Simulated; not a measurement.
# Charge state 0 of Cu_B in B (R-3m), part 2 of 2

One charge state (0) of a substitutional impurity in B (R-3m), run in a cell of 96 host atoms with 1 B taken out and 1 Cu put in.

Plane-wave PAW DFT, PBEsol; relaxation and single points of a defect supercell.

So far: The starting structure; Relaxing the atoms, PBEsol.

## Step 3: Levels and charges at this geometry

Level of this step: plane-wave PAW DFT, PBEsol; single point of a neutral defect supercell on the structure relaxed with PBEsol.

Defect states can disperse in a cell of this size, so the energy is taken again at a 2×2×2 shifted mesh, on the relaxed structure. This run also reports how far each state near the gap is spread, and the spin density at the nuclei.

The sampling is now a 2×2×2 shifted mesh.

q0_M2.point/input.yaml

```yaml
crystal:
  checkpoint: "../q0_M2.relax.run"
  host: checkpoint
basis:
  ecutwfc: 420
  xc_grid: 2
hamiltonian:
  xc: pbesol
kpoints:
  mp_grid: { grid: [2, 2, 2], shift: [0.5, 0.5, 0.5] }
magnetization:
  spin_polarized: true
  initial_magnetization: 2
  spin_locking: { lock_magnetization: hard }
scf:
  occupations: { method: fermi_dirac, width: 0.01 }
  max_iter: 100
output:
  forces: true
  eigenvalues: true
  charged_corrections:
    epsilon: [10.4, 10.4, 7.74]
    static_epsilon: [10.57, 10.57, 7.78]
    defect_position: [0.610283, 0.610283, 0.315817]
  eigenstates: { localisation: true }
  populations: true
  efg: {}
  band_densities: [{ bands: [v1, v1] }, { bands: [c1, c1] }]
  write_density: true
  write_potential: true
  volumetric_format: npy
checkpoint:
  read: "../q0_M2.relax.run"
  write: "../q0_M2.point.run"
  compress: false
  write_wavefunctions: false
  write_every: 100000
```

Command:

```
$ dft run input.yaml --threads 4 --pin off --max-ram 6594MiB --backend cpu --events-out ev --progress --plain --runs-dir out
```

Numbers of over 12 decimals in the logs are rounded to 6 here.

Output:

```text
[...]
crystal.checkpoint: the structure is that of <dir>, a `relax` run, at its step 9: its result, under pbesol at a charge of 0 e; 96 atoms read, 0 with a starting moment; crystal.structure_sha256 for this input is
[...]
Crystal: 96 atoms, lattice volume = 686.459 Å³
Basis set: ecut = 420 eV, 13449 PW (Γ), exchange–correlation on 144×144×144 points (8 copies of the dense FFT grid, shifted against one another)
Bands: 249, of which v1, the nominal top of the filled ones, is band 152 counted from 1 (151 counted from 0)
Symmetry: 1 space group operations
[...]
k-points: 4 of 8 (time reversal used)
[...]
Starting moments: Σ|m| = 2 μB on 96 of 96 sites; this step starts from the density that it was given
[...]
SCF iter   9: F=-21089.160810 eV  HF=-21089.160810 eV  |F-HF|=2.11e-9  |Δ(HF+E_count)|=   4.23e-8  Δρ=3.53e-7 (↑3.37e-7 ↓3.53e-7)  dr2=6.69e-9  dr2_m=3.47e-11  M=2.000 μB ∫|m|=2.038 μB  ethr=3.29e-11  ⟨swp⟩=16.0  Hψ=16070  notcnv=0
SCF 1 converged in 9 iterations: F = -21089.160810 eV  dr2 = 6.69e-9
[...]
SCF converged after 9 iterations
Stability checked in part: among states of this total moment the steps that led to this state did not find it unstable. No probe was made; neither looks for a lower state of another moment (fixed_total_moment; see scf.lower_state_search)
Magnetization: 2.0000 μB (153.0000 up, 151.0000 down)
Absolute magnetization: 2.0440 μB (∫|ρ↑−ρ↓|, with the PAW one-centre terms)
[...]
Per-site moments (μB) at R_I (Å): [(0.00669563, 0.690845), (0.00133284, 0.691238), (0.00667232, 0.690840), [... 93 left out ...]
Free energy (F): -21089.160810 eV
[...]
Internal energy: -21089.160804 eV  (E = F + TS)
E sigma→0 (E₀):  -21089.160807 eV
Entropy (-TS):   -0.000006 eV (-0.000 meV/atom)
Fermi energy:    9.659104 (↑ 10.443061, ↓ 9.214563) eV
[...]
--- Forces (eV/Å), atoms counted from 1 ---
  atom   1  B     -0.11375058     0.08982395    -0.19051913
  atom   2  B      0.00071552    -0.10176204    -0.27326691
  [... 26 atoms left out ...]
  atom  29  B      0.28120933    -0.07870465     0.19620687
  [... 5 atoms left out ...]
  atom  35  B      0.01820490     0.14320415    -0.07819045
  atom  36  B     -0.12104552    -0.11232132    -0.04599210
  [... 15 atoms left out ...]
  atom  52  B     -0.28073911    -0.07658261     0.19581916
  [... 5 atoms left out ...]
  atom  58  B     -0.02130951     0.13795619    -0.07833141
  [... 1 atom left out ...]
  atom  60  B      0.12731533    -0.11397451    -0.04808900
  [... 13 atoms left out ...]
  atom  74  B      0.00240089     0.03718907    -0.25518469
  [... 4 atoms left out ...]
  atom  79  B      0.07205402     0.20775231    -0.05873123
  atom  80  Cu    -0.00168269    -0.03804683     0.16415575
  atom  81  B     -0.07071802     0.20836822    -0.05884000
  [... 15 atoms left out ...]
  max |Σ_I F_I| component: 2.51e-6 eV/Å
--- PAW observables at the nuclei: V_zz in 10²¹ V/m², potentials from the cell's mean, atoms counted from 1 ---
  [... 56 lines on atoms farther from the defect left out ...]
  atom  29  B  V_zz =    -1.365543   η = 0.1821   by run symmetry: allowed
            electrostatic potential = -326.791477 V   contact ρ = 481.904373 e/Å³   contact ρ_s (e/Å³): all electrons +0.001257, valence +0.084412
  [... 10 lines on atoms farther from the defect left out ...]
  atom  35  B  V_zz =    +0.493057   η = 0.7655   by run symmetry: allowed
[...]
atom  36  B  V_zz =    -0.843788   η = 0.8820   by run symmetry: allowed
[...]
atom  52  B  V_zz =    -1.366044   η = 0.1809   by run symmetry: allowed
[...]
atom  58  B  V_zz =    +0.488832   η = 0.7638   by run symmetry: allowed
[...]
atom  60  B  V_zz =    -0.844510   η = 0.8796   by run symmetry: allowed
[...]
atom  74  B  V_zz =    -1.620138   η = 0.2162   by run symmetry: allowed
[...]
atom  79  B  V_zz =    +0.515835   η = 0.5976   by run symmetry: allowed
[...]
atom  80  Cu V_zz =   -10.251145   η = 0.0633   by run symmetry: allowed
[...]
atom  81  B  V_zz =    +0.515688   η = 0.6014   by run symmetry: allowed
[...]
--- Band table (eV; the first three rows and the last of 8) ---
[...]
[... further k-points left out ...]
--- Löwdin populations: 96 sites ---
  site symbol       q [e]    m [muB]
     0      B      3.0320     0.0150
     1      B      3.0340     0.0032
  [... 26 atoms left out ...]
    28      B      3.1471     0.1719
  [... 5 atoms left out ...]
    34      B      3.0669     0.1879
    35      B      2.9108     0.0095
  [... 15 atoms left out ...]
    51      B      3.1471     0.1720
  [... 5 atoms left out ...]
    57      B      3.0673     0.1881
  [... 1 atom left out ...]
    59      B      2.9109     0.0095
  [... 13 atoms left out ...]
    73      B      3.1113     0.1666
  [... 4 atoms left out ...]
    78      B      3.1491     0.0206
    79     Cu     17.8674     0.2019
    80      B      3.1491     0.0207
  [... 15 atoms left out ...]
  spilling = 0.005997 (of n_electrons = 304.000000)
--- Band densities, each state counted as filled ---
  window                                       electrons  max residual (eV)  cut levels
  bands: [v1, v1]                    1.000000 + 1.000000             3.7e-5           0
  bands: [c1, c1]                    1.000000 + 1.000000             4.1e-5           0
```

Elapsed: 1.9 min, on 4 threads of Arm Neoverse V2, shared host; peak memory 4 GiB.

Reading the cycles: dr2 is the Hartree energy of the density residual (eV), the measure of convergence; HF is the Harris–Foulkes estimate of the energy, which meets the free energy F at convergence.

Under PBEsol at a 2×2×2 shifted mesh the largest force component on this structure is 0.47 eV/Å, so it isn't at rest in these settings.

States next to the filling edge at the first k-point, on the run's own zero (eigenstates.tsv). The participation number counts the atoms that a state is spread over, of 96; bands count from 0.

```tsv
spin	band	energy (eV)	occupation	participation	largest share on	share
down	145	8.211	1.00	47.5	Cu80	0.05
down	146	8.313	1.00	55.5	B25	0.04
down	147	8.433	1.00	38.9	B78	0.06
down	148	8.565	1.00	40.7	B73	0.04
down	149	8.629	1.00	48.6	B4	0.04
down	150	9.124	1.00	37.3	B92	0.03
down	151	9.658	0.00	20.0	Cu80	0.15
down	152	10.178	0.00	31.6	Cu80	0.09
down	153	10.905	0.00	89.2	B32	0.02
down	154	10.958	0.00	79.6	B10	0.02
down	155	10.982	0.00	79.2	B84	0.02
up	147	8.396	1.00	36.1	B78	0.07
up	148	8.543	1.00	45.4	B42	0.03
up	149	8.570	1.00	55.7	B4	0.03
up	150	9.113	1.00	37.8	B92	0.03
up	151	9.411	1.00	20.8	Cu80	0.14
up	152	10.007	1.00	33.2	Cu80	0.08
up	153	10.880	0.00	89.4	B32	0.02
up	154	10.934	0.00	81.2	B10	0.02
up	155	10.960	0.00	82.4	B84	0.02
up	156	11.077	0.00	81.3	B20	0.02
up	157	11.163	0.00	70.4	B95	0.04
```

Under PBEsol at the first k-point of a 2×2×2 shifted mesh, the highest filled state is spin up, spread over 33 of 96 atoms, and the lowest empty one, 0.35 eV below it, is spin down, spread over 20 of 96 atoms.

Valence electrons by atom (Löwdin), nearest atoms first, with the excess over far atoms of the same element, which can also hold differences between inequivalent host sites (the log counts sites from 0):

```tsv
atom	distance from the centre (Å)	electrons	excess
Cu80	0.29	17.867	-
B74	1.82	3.111	0.134
B35	1.88	3.067	0.090
B58	1.88	3.067	0.090
B29	1.95	3.147	0.170
B52	1.95	3.147	0.170
B79	2.11	3.149	0.172
B81	2.12	3.149	0.172
```

The largest moments in the atoms' spheres: Cu80 0.24, B58 0.08, B35 0.08, B52 0.06, B29 0.06, B74 0.06 μB.

Isotropic hyperfine couplings from the contact spin densities (Fermi contact term with core polarisation, no dipolar part), the largest:

```tsv
atom	isotope	distance from the centre (Å)	contact spin density (e/Å³)	A (MHz)
Cu80	63Cu	0.29	0.391	34.3
B86	11B	4.32	0.121	12.8
B35	11B	1.88	0.102	10.8
B58	11B	1.88	0.102	10.8
B6	11B	3.11	0.0960	10.2
B87	11B	3.07	0.0781	8.3
B85	11B	3.07	0.0780	8.3
B59	11B	3.59	0.0603	6.4
B34	11B	3.59	0.0597	6.3
B74	11B	1.82	0.0418	4.4
```

Spin density in the ac plane at fractional y = 0.611, through the centre, with atoms of B and Cu within 0.45 Å of it.

Ten even steps from '0' (0.00 e/Å³) to '9' (0.50 e/Å³), each cell a mean:
```
0000000000000000000000000000
0000000000000000000000000000
0000000000000000000000000000
0000000000000000000000000000
0000000000000000000000000000
0000000000000000000000000000
0000000000000000000000000000
0000000000000000000000000000
0000000000000000000000000000
0000000000000000000000000000
0000000000000000000000000000
0000000000000000000000000000
0000000000000000000000000000
0000000000000000000000000000
0000000000000000000000000000
0000000000000100262000000000
0000000000000000199200000000
0000000000000000003210000000
0000000000000000000000000000
0000000000000000000000000000
0000000000000000000000000000
0000000000000000000000000000
0000000000000000000000000000
0000000000000000000000000000
```
Columns run along a (10.1 Å), rows up along c (10.1 Å). Atoms in or near the plane, at fractional coordinates: B at (0.11, 0.32), B at (0.32, 0.11), B at (0.12, 0.81), B at (0.31, 0.62), Cu at (0.63, 0.30), B at (0.82, 0.09), B at (0.61, 0.82), B at (0.82, 0.61).

Electrostatic potential energy in the ac plane at fractional y = 0.611, through the centre, with atoms of B and Cu within 0.45 Å of it. With pseudopotentials it is smooth inside the atoms' cores, unlike the true potential.

Values in eV, 13 rows by 16 columns, each cell a mean:
```
 -3   0   8  11   8   3  -5   2  -2   1   8  11   7   3  -2   3
  0 -18  -2  11  12  10   0  -2  -2 -21  -2  11  12   9  -1  -4
  4 -28 -37   2  12  13  10   5   3 -29 -35   4  12  13  10   5
 10   7  -2   1   2   9  11  11  10   8  -1   4   5  10  12  11
 11  13  12   3 -34 -26   5   7  11  13  12   5 -29 -25   4   8
 -3  10  13  10  -6 -26  -3 -10  -8  10  13  10  -6 -29  -6  -2
-15   0   9  11   7   2   2   1  -9   4  10  11   6   3   1   1
  2  -2   7  11  10   5  -6   2   5  -4   4  11  10   5  -8  -1
 -3 -38 -21   9  13  12   8   5   2 -34 -38  -4  12  12   6   2
  7  -8 -22   3  11  13  12   9   8  -7 -35 -23   8  12  12   8
 11  12   9   4 -13  -2   9  10  12  12   7   2  -4   2   9  10
  8  12  13   8 -24 -42  -4   4   7  12  13   9 -20 -40  -5   5
-14   4  11  11   5  -7  -1  -3 -15   4  12  11   4 -13  -6  -1
```
Columns run along a (10.1 Å; values clipped at the 3rd and 97th percentile), rows up along c (10.1 Å). Atoms in or near the plane, at fractional coordinates: B at (0.11, 0.32), B at (0.32, 0.11), B at (0.12, 0.81), B at (0.31, 0.62), Cu at (0.63, 0.30), B at (0.82, 0.09), B at (0.61, 0.82), B at (0.82, 0.61).

Valence density in the ac plane at fractional y = 0.611, through the centre, with atoms of B and Cu within 0.45 Å of it. It is the smooth field of the valence electrons, not physical close to the nuclei.

Values in e/Å³, 13 rows by 16 columns, each cell a mean:
```
 1  1  0  0  0  1  1  1  1  1  0  0  0  1  1  1
 1  1  1  0  0  0  1  1  1  1  1  0  0  0  1  1
 1  1  1  0  0  0  0  0  1  1  1  0  0  0  0  1
 0  0  0  1  0  0  0  0  0  0  0  0  0  0  0  0
 0  0  0  0  1  1  1  0  0  0  0  0  1  1  1  0
 1  0  0  0  1  1  1  1  1  0  0  0  1  1  1  1
 1  1  0  0  0  1  1  1  1  1  0  0  0  1  1  1
 1  1  0  0  0  1  1  1  1  1  1  0  0  1  1  1
 1  1  1  0  0  0  0  1  1  9 18  1  0  0  0  1
 0  1  1  0  0  0  0  0  0  2 15  4  0  0  0  0
 0  0  0  0  1  0  0  0  0  0  0  1  1  0  0  0
 0  0  0  0  1  1  1  1  0  0  0  0  1  1  1  1
 1  0  0  0  0  1  1  1  1  0  0  0  0  1  1  1
```
Columns run along a (10.1 Å), rows up along c (10.1 Å). Atoms in or near the plane, at fractional coordinates: B at (0.11, 0.32), B at (0.32, 0.11), B at (0.12, 0.81), B at (0.31, 0.62), Cu at (0.63, 0.30), B at (0.82, 0.09), B at (0.61, 0.82), B at (0.82, 0.61).

From the caveats of place-levels on the PBEsol run of this state at a 2×2×2 shifted mesh, each cut to its opening words:

- charge 0 (2 μB): its sublattices stand up to 0.0084 Å off the host's, which by the two runs' forces adds about -0.08 eV to its energy against the host's, and moves the band [...]
- charge 0 (2 μB): its moments are held at its close (magnetization.spin_locking), by a field of 0.348 eV a Bohr magneton, and its energy and levels are of the state that this [...]

## Step 4: Results

```
charge                                                                 : 0
total moment                                                           : 2.00 μB, locked in the input
energy over the lowest state of this charge, uncorrected               : 0.09 eV
energy gained in the first finished relaxation of this state as set up : 5.37 eV, from the randomly displaced start
largest displacement from the ideal sites                              : 0.29 Å
neighbours of Cu80                                                     : B 1.94, B 1.94, B 2.01, B 2.01, B 2.06, B 2.06, B 2.09 Å
move of Cu80 off its site                                              : 0.29 Å
highest filled state at the first k-point                              : spin up, spread over 33 of 96 atoms
lowest empty state at the first k-point                                : 0.35 eV below it, spin down, spread over 20 of 96 atoms
```

In words: At charge 0 the cell relaxes by 5.37 eV from its start (a figure that depends in part on that start) in its first finished relaxation; after the last one (PBEsol) atoms stand up to 0.29 Å from the ideal sites; at the first k-point the highest filled state is spread over 33 of 96 atoms and the lowest empty one lies 0.35 eV below it. place-levels (PBEsol) holds charge 0 at 0 μB (lowest) and 2 μB (0.09 eV over the lowest). Another run of this charge, with another spin or start, lies 0.09 eV lower under PBEsol at a 2×2×2 shifted mesh, a margin that sampling or further relaxation can turn. The energy fell by 5.365 eV from the randomly displaced start; against the sites as typed, Cu80 ends farthest off, by 0.29 Å, once the mean shift is taken out. Limits: PBEsol makes the gap too small and tends to spread out bound carriers; force components of up to 0.47 eV/Å remain in a run at the final settings.

[Logs are printed without paths, hosts, clocks, repeated set-up lines and the standing remarks that a program may print on its own settings, such as how far it seeks lower states.]

[Hosts, paths, dates, database ids (printed as entryN), source tags and the programs' standing remarks are cut or masked in the printed files.]

[A defect's name tells the site on which it was built; relaxed atoms can leave that site.]

[For some hosts the program warned that the k-mesh of the response run may be too coarse for force constants and the static dielectric constant; such warnings are not shown here.]
